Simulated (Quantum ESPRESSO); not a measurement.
## SmMg3: parallel and opposed starts

Does SmMg3 prefer parallel or opposed moments, or none?

Method: PBE with U = 6 eV on Sm f (atomic projectors); plane waves with SSSP 1.3 efficiency PBE potentials, no spin-orbit coupling, in Quantum ESPRESSO 7.5.

Most raw output is cut from this account.

## Step 1: The structure

It takes space group Fm-3m (No. 225, cubic). The conventional cell has a = 7.371 Å, b = 7.371 Å, c = 7.371 Å, α = 90.00°, β = 90.00°, γ = 90.00°. Nearest to Sm lie 8 Mg at 3.19 Å. Mg has 8 Mg at 3.19 Å nearest. Nearest to Mg lie 4 Sm at 3.19 Å and 4 Mg at 3.19 Å. Farther neighbours are not listed.

The cell comes from the Crystallography Open Database.

## Step 2: Start 1: ferro +

The signs are those of the starting moments on the seeded atoms, the atoms that are given a moment.

pw.in reads:

```
&CONTROL
  calculation = 'scf'
  prefix = 'pwscf'
  outdir = './tmp'
  pseudo_dir = './pseudo'
  disk_io = 'nowf'
/
&SYSTEM
  ibrav = 0
  celldm(1) = 8
  nat = 4
  ntyp = 2
  ecutwfc = 50
  ecutrho = 400
  nbnd = 21
  occupations = 'smearing'
  smearing = 'fd'
  degauss = 0.00734986
  nspin = 2
  starting_magnetization(1) = 0.3125
  starting_magnetization(2) = 0
/
&ELECTRONS
  conv_thr = 8d-09
  electron_maxstep = 150
  mixing_beta = 0.3
/
ATOMIC_SPECIES
Sm    150.3600 Sm.paw.z_16.atompaw.wentzcovitch.v1.2.upf
Mg     24.3050 Mg.pbe-n-kjpaw_psl.0.3.0.UPF
CELL_PARAMETERS alat
   0.0000000000000    0.8705732040385    0.8705732040385
   0.8705732040385    0.0000000000000    0.8705732040385
   0.8705732040385    0.8705732040385    0.0000000000000
ATOMIC_POSITIONS crystal
Sm      0.0000000000    0.0000000000    0.0000000000
Mg      0.5000000000    0.5000000000    0.5000000000
Mg      0.2500000000    0.2500000000    0.2500000000
Mg      0.7500000000    0.7500000000    0.7500000000
K_POINTS automatic
6 6 6 0 0 0
HUBBARD {atomic}
U Sm-4f 6.0000
```

Command:

```bash
OMP_NUM_THREADS=1 mpirun -n 4 pw.x -nk 4 -in pw.in > pw.out
```

Run time: 4.7 min. Hardware: 4 MPI ranks of Intel Xeon Platinum 8259CL at 2.50GHz (Skylake/Cascade Lake), shared host; peak memory 1.3 GiB; 19 min of CPU time.

Spin moment in the atom's sphere by atom:

| atom | spin moment in the atom's sphere (μB) |
| --- | --- |
| Sm1 | 5.92 |
| Mg2 | -0.01 |
| Mg3 | 0.04 |
| Mg4 | 0.04 |

Read from the output:

```yaml
smearing_term_ts: 0.2732 eV
magnetization: 6.291 μB
absolute_magnetization: 6.312 μB
final_state: ferromagnetic
```

## Step 3: Run 2 (antiferro q=(0,1/2,1/2) +−)

The cell is doubled to 8 atoms to hold this order. The wavevector q is in fractions of the reciprocal vectors of the crystal's primitive cell, as the cells of these inputs are built from it; moments change sign between cells as cos(2π q·R).

pw.in reads:

```
&CONTROL
  calculation = 'scf'
  prefix = 'pwscf'
  outdir = './tmp'
  pseudo_dir = './pseudo'
  disk_io = 'nowf'
/
&SYSTEM
  ibrav = 0
  celldm(1) = 8
  nat = 8
  ntyp = 3
  ecutwfc = 50
  ecutrho = 400
  nbnd = 33
  occupations = 'smearing'
  smearing = 'fd'
  degauss = 0.00734986
  nspin = 2
  starting_magnetization(1) = 0.3125
  starting_magnetization(2) = -0.3125
  starting_magnetization(3) = 0
/
&ELECTRONS
  conv_thr = 1.6d-08
  electron_maxstep = 150
  mixing_beta = 0.3
/
ATOMIC_SPECIES
Sm1   150.3600 Sm.paw.z_16.atompaw.wentzcovitch.v1.2.upf
Sm2   150.3600 Sm.paw.z_16.atompaw.wentzcovitch.v1.2.upf
Mg     24.3050 Mg.pbe-n-kjpaw_psl.0.3.0.UPF
CELL_PARAMETERS alat
   0.0000000000000    0.8705732040385    0.8705732040385
   1.7411464080771    0.0000000000000    1.7411464080771
   1.7411464080771    0.8705732040385    0.8705732040385
ATOMIC_POSITIONS crystal
Sm1     0.0000000000    0.0000000000    0.0000000000
Sm2     0.0000000000    0.5000000000    0.0000000000
Mg      0.5000000000    0.0000000000    0.5000000000
Mg      0.5000000000    0.5000000000    0.5000000000
Mg      0.2500000000    0.0000000000    0.2500000000
Mg      0.2500000000    0.5000000000    0.2500000000
Mg      0.7500000000    0.0000000000    0.7500000000
Mg      0.7500000000    0.5000000000    0.7500000000
K_POINTS automatic
6 3 6 0 0 0
HUBBARD {atomic}
U Sm1-4f 6.0000
U Sm2-4f 6.0000
```

It took 19 min on 4 MPI ranks; peak memory 2.8 GiB.

Residual by cycle:

cycle, log10 residual and a bar from the least value:
```
        1        1.8 ##############################
        4        1.5 ###########################
        8        0.8 ####################
       11        0.7 ###################
       15        0.0 #############
       18       -0.7 #######
       22       -0.8 #####
       25       -1.1 ##
       29       -1.2 ##
       32       -1.4 
       36       -0.7 ######
       39       -0.8 #####
```

The run was cut off at its time limit.

After 39 cycles the residual stands at 0.15.

## Step 4: Run 3, typed as antiferro q=(0,0,1/2) +−

The cell is doubled to 8 atoms to hold this order.

pw.in reads:

```
&CONTROL
  calculation = 'scf'
  prefix = 'pwscf'
  outdir = './tmp'
  pseudo_dir = './pseudo'
  disk_io = 'nowf'
/
&SYSTEM
  ibrav = 0
  celldm(1) = 8
  nat = 8
  ntyp = 3
  ecutwfc = 50
  ecutrho = 400
  nbnd = 33
  occupations = 'smearing'
  smearing = 'fd'
  degauss = 0.00734986
  nspin = 2
  starting_magnetization(1) = 0.3125
  starting_magnetization(2) = -0.3125
  starting_magnetization(3) = 0
/
&ELECTRONS
  conv_thr = 1.6d-08
  electron_maxstep = 150
  mixing_beta = 0.3
/
ATOMIC_SPECIES
Sm1   150.3600 Sm.paw.z_16.atompaw.wentzcovitch.v1.2.upf
Sm2   150.3600 Sm.paw.z_16.atompaw.wentzcovitch.v1.2.upf
Mg     24.3050 Mg.pbe-n-kjpaw_psl.0.3.0.UPF
CELL_PARAMETERS alat
   0.0000000000000    0.8705732040385    0.8705732040385
   0.8705732040385    0.0000000000000    0.8705732040385
   1.7411464080771    1.7411464080771    0.0000000000000
ATOMIC_POSITIONS crystal
Sm1     0.0000000000    0.0000000000    0.0000000000
Sm2     0.0000000000    0.0000000000    0.5000000000
Mg      0.5000000000    0.5000000000    0.2500000000
Mg      0.5000000000    0.5000000000    0.7500000000
Mg      0.2500000000    0.2500000000    0.1250000000
Mg      0.2500000000    0.2500000000    0.6250000000
Mg      0.7500000000    0.7500000000    0.3750000000
Mg      0.7500000000    0.7500000000    0.8750000000
K_POINTS automatic
6 6 3 0 0 0
HUBBARD {atomic}
U Sm1-4f 6.0000
U Sm2-4f 6.0000
```

Run time: 22 min. Hardware: 4 MPI ranks; peak memory 2.6 GiB.

Residual by cycle:

cycle, log10 residual and a bar from the least value:
```
        1        1.8 ##############################
        6       -0.1 ###############
       11        0.8 ######################
       16        0.0 ################
       21       -0.8 #########
       26       -0.1 ###############
       31       -0.4 #############
       36       -1.7 ##
       41       -2.0 
       46       -1.6 ###
       51       -1.7 ##
       56       -0.8 ##########
```

The run was cut off at its time limit.

After 56 cycles the residual stands at 0.18.

## Step 5: Start 4: no spin polarisation

pw.in reads:

```
&CONTROL
  calculation = 'scf'
  prefix = 'pwscf'
  outdir = './tmp'
  pseudo_dir = './pseudo'
  disk_io = 'nowf'
/
&SYSTEM
  ibrav = 0
  celldm(1) = 8
  nat = 4
  ntyp = 2
  ecutwfc = 50
  ecutrho = 400
  nbnd = 19
  occupations = 'smearing'
  smearing = 'fd'
  degauss = 0.00734986
/
&ELECTRONS
  conv_thr = 8d-09
  electron_maxstep = 150
  mixing_beta = 0.3
/
ATOMIC_SPECIES
Sm    150.3600 Sm.paw.z_16.atompaw.wentzcovitch.v1.2.upf
Mg     24.3050 Mg.pbe-n-kjpaw_psl.0.3.0.UPF
CELL_PARAMETERS alat
   0.0000000000000    0.8705732040385    0.8705732040385
   0.8705732040385    0.0000000000000    0.8705732040385
   0.8705732040385    0.8705732040385    0.0000000000000
ATOMIC_POSITIONS crystal
Sm      0.0000000000    0.0000000000    0.0000000000
Mg      0.5000000000    0.5000000000    0.5000000000
Mg      0.2500000000    0.2500000000    0.2500000000
Mg      0.7500000000    0.7500000000    0.7500000000
K_POINTS automatic
6 6 6 0 0 0
HUBBARD {atomic}
U Sm-4f 6.0000
```

Wall time 5.3 min (4 MPI ranks); peak memory 1.2 GiB.

This step gave:

```
smearing term TS : 0.8872 eV
final state      : non-magnetic (no spin polarisation)
```

## Step 6: An input with a fault

As a test, an input with a fault in it is run.

pw.in reads:

```
&CONTROL
  calculation = 'scf'
  prefix = 'pwscf'
  outdir = './tmp'
  pseudo_dir = './pseudo'
  disk_io = 'nowf'
/
&SYSTEM
  ibrav = 0
  nat = 4
  ntyp = 2
  ecutwfc = 50
  ecutrho = 400
  nbnd = 21
  occupations = 'smearing'
  smearing = 'fd'
  degauss = 0.00734986
  nspin = 2
  lspinorb = .true.
  starting_magnetization(1) = 0.3125
  starting_magnetization(2) = 0
/
&ELECTRONS
  conv_thr = 8d-09
  electron_maxstep = 75
  mixing_beta = 0.3
/
ATOMIC_SPECIES
Sm    150.3600 Sm.paw.z_16.atompaw.wentzcovitch.v1.2.upf
Mg     24.3050 Mg.pbe-n-kjpaw_psl.0.3.0.UPF
CELL_PARAMETERS angstrom
   0.0000000000    3.6855000000    3.6855000000
   3.6855000000    0.0000000000    3.6855000000
   3.6855000000    3.6855000000    0.0000000000
ATOMIC_POSITIONS crystal
Sm      0.0000000000    0.0000000000    0.0000000000
Mg      0.5000000000    0.5000000000    0.5000000000
Mg      0.2500000000    0.2500000000    0.2500000000
Mg      0.7500000000    0.7500000000    0.7500000000
K_POINTS automatic
6 6 6 0 0 0
HUBBARD {atomic}
U Sm-4f 6.0000
```

Elapsed: 1.2 s, on 4 MPI ranks; peak memory 0.05 GiB.

The input was rejected at the start.

The program's message: “setup (1): spin orbit requires a non collinear calculation”

The fault put into the input: spin-orbit coupling without noncolin.

## Step 7: Energies of the orders

An order is kept where moments of 0.15 μB or more survive with the typed signs; meshes match where a doubled cell samples the same k points as the first cell.

Orders:

| start | final state | typed order kept | energy over the lowest (meV a seeded atom) | largest site moment (μB) | net moment (μB a cell of the first run) | mesh matched | CPU time (s) |
| --- | --- | --- | --- | --- | --- | --- | --- |
| ferro + | ferromagnetic | yes | 0 | 5.92 | 6.291 | yes | 1119 |
| no spin polarisation | non-magnetic | - | 11650 | 0 | 0 | yes | 1263 |

## Step 8: Occupations of the corrected shells in the lowest state

Occupations of the Hubbard shells:

| block | type | shell | spin | electrons | occupation numbers |
| --- | --- | --- | --- | --- | --- |
| 1 | Sm | 4f | up | 5.966 | 0.817 0.817 0.817 0.843 0.843 0.843 0.985 |
| 1 | Sm | 4f | down | 0.0045 | 0.000 0.001 0.001 0.001 0.001 0.001 0.001 |

## Step 9: Outcome

```json
{"state of the parallel start": "ferromagnetic (from ferro +)", "largest site moment": "5.92 μB", "state without moments (under the same U)": "11650 meV a seeded atom higher"}
```

What this shows: Under a U the spinless run pays the Hubbard penalty of a partly filled shell, so its energy overstates what forming the moments gains. No opposed start converged, so the orders are not ranked. Open 4f shells have many stationary orbital fillings, so the state need not be the lowest, and spin-only moments miss the orbital part. Energies are free energies at an electronic temperature of 1160 K, which lowers moments and differences where the moments are itinerant. Degenerate orbitals of a corrected shell are partly filled. Whether a state of lower symmetry lies under this one was not tested; under a U it often does.

[Logs and program files are shortened in this print: banners, set-up blocks, solver, clock and traceback lines can be left out without a mark of their own.]

[Logs are printed without paths, hosts, clocks, repeated set-up lines and the standing remarks that a program may print on its own settings, such as how far it seeks lower states.]

[Hosts, paths, dates, database ids (printed as entryN), source tags and the programs' standing remarks are cut or masked in the printed files.]

[Where a cell is said to come from a database of computed structures, the database is the Materials Project.]
